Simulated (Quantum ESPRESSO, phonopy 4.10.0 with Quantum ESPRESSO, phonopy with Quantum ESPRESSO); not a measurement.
# BeS: heat capacity C_V against temperature, fitted and tested on a withheld row

The database entry behind the starting cell differs from later determinations by our own check (0.1 to 0.3 % short, probably kX units), so it need not match the best structure at ambient conditions.

System: BeS, 1 Be and 1 S in the cell, space group F-43m. Cell as run: a = 3.449, b = 3.449, c = 3.449 Å, angles 60.0, 60.0, 60.0°, 2 atoms.

Method: DFT PBE, scalar-relativistic, plane waves, GBRV ultrasoft pseudopotentials (phonopy 4.10.0 with Quantum ESPRESSO 7.5). Settings shared by all rows: cutoff 45 Ry, 4×4×4 k-mesh, fixed occupations, 2×2×2 supercell, displacement 0.02 Å, n displaced cells 2, LO-TO term on. These are harmonic frequencies at zero temperature: anharmonic shifts and linewidths and thermal expansion are left out. The q mesh stands for a supercell only 6.9 Å across, so branches between the solved wavevectors are rough.

Harmonic thermodynamic functions per atom, summed over the density of states scaled to three modes an atom; melting is ignored.

Computed values, one withheld:

```csv
temperature (K),heat capacity C_V (J/mol-atom/K)
0,0.00
50,1.35
100,5.68
200,13.48
300,18.17
400,20.66
500,22.03
600,22.85
700,23.38
800,23.73
900,?
1000,24.15
```

Choose a law, fit it, and give the withheld heat capacity C_V (temperature = 900 K).

**Law.** At high temperature the harmonic heat capacity approaches 3R as C_V = 3R (1 − Θ²/20T²), a straight line in 1/T², with Θ the second-moment Debye temperature. Only rows above 0.85 × 3R are used. In symbols, C_V = c0 + c1 (10⁴/T²), with heat capacity C_V in J/mol-atom/K.

**Fit.** Least squares on 5 rows: the means are 0.0227622 for 10⁴/T² and 23.228 for the value; the sums about the means are Sxx = 5.4166e-4 and Sxy = -0.0382543. So c1 = Sxy/Sxx = -70.6248 and c0 = 23.228 − c1 × 0.0227622 = 24.8356.

```csv
temperature (K),10⁴/T²,computed,fit,computed − fit
500,0.04,22.03,22.011,0.019
600,0.027778,22.85,22.874,-0.024
700,0.020408,23.38,23.394,-0.014
800,0.015625,23.73,23.732,-0.002
1000,0.01,24.15,24.129,0.021
```

The intercept, 24.84, stands against 3R = 24.94 J/(mol K). From the slope, Θ = √(−20 × 10⁴ c1 / c0) = 754 K. The 1/T⁴ term that the line leaves out flattens the slope, so this Θ is somewhat low.

**Prediction.** At temperature = 900 K, 10⁴/T² = 0.012346, so the law predicts 23.964 J/mol-atom/K. The computed value is 23.97 J/mol-atom/K, within one unit of its last digit of the prediction. The row lies between fitted rows, so this is an interpolation. The miss is of the size of the rounding of the printed values.

[Host names and launcher messages were left out of these logs when they were recorded.]

[Logs are printed without paths, hosts, clocks, repeated set-up lines and the standing remarks that a program may print on its own settings, such as how far it seeks lower states.]

[Hosts, paths, dates, database ids (printed as entryN), source tags and the programs' standing remarks are cut or masked in the printed files.]
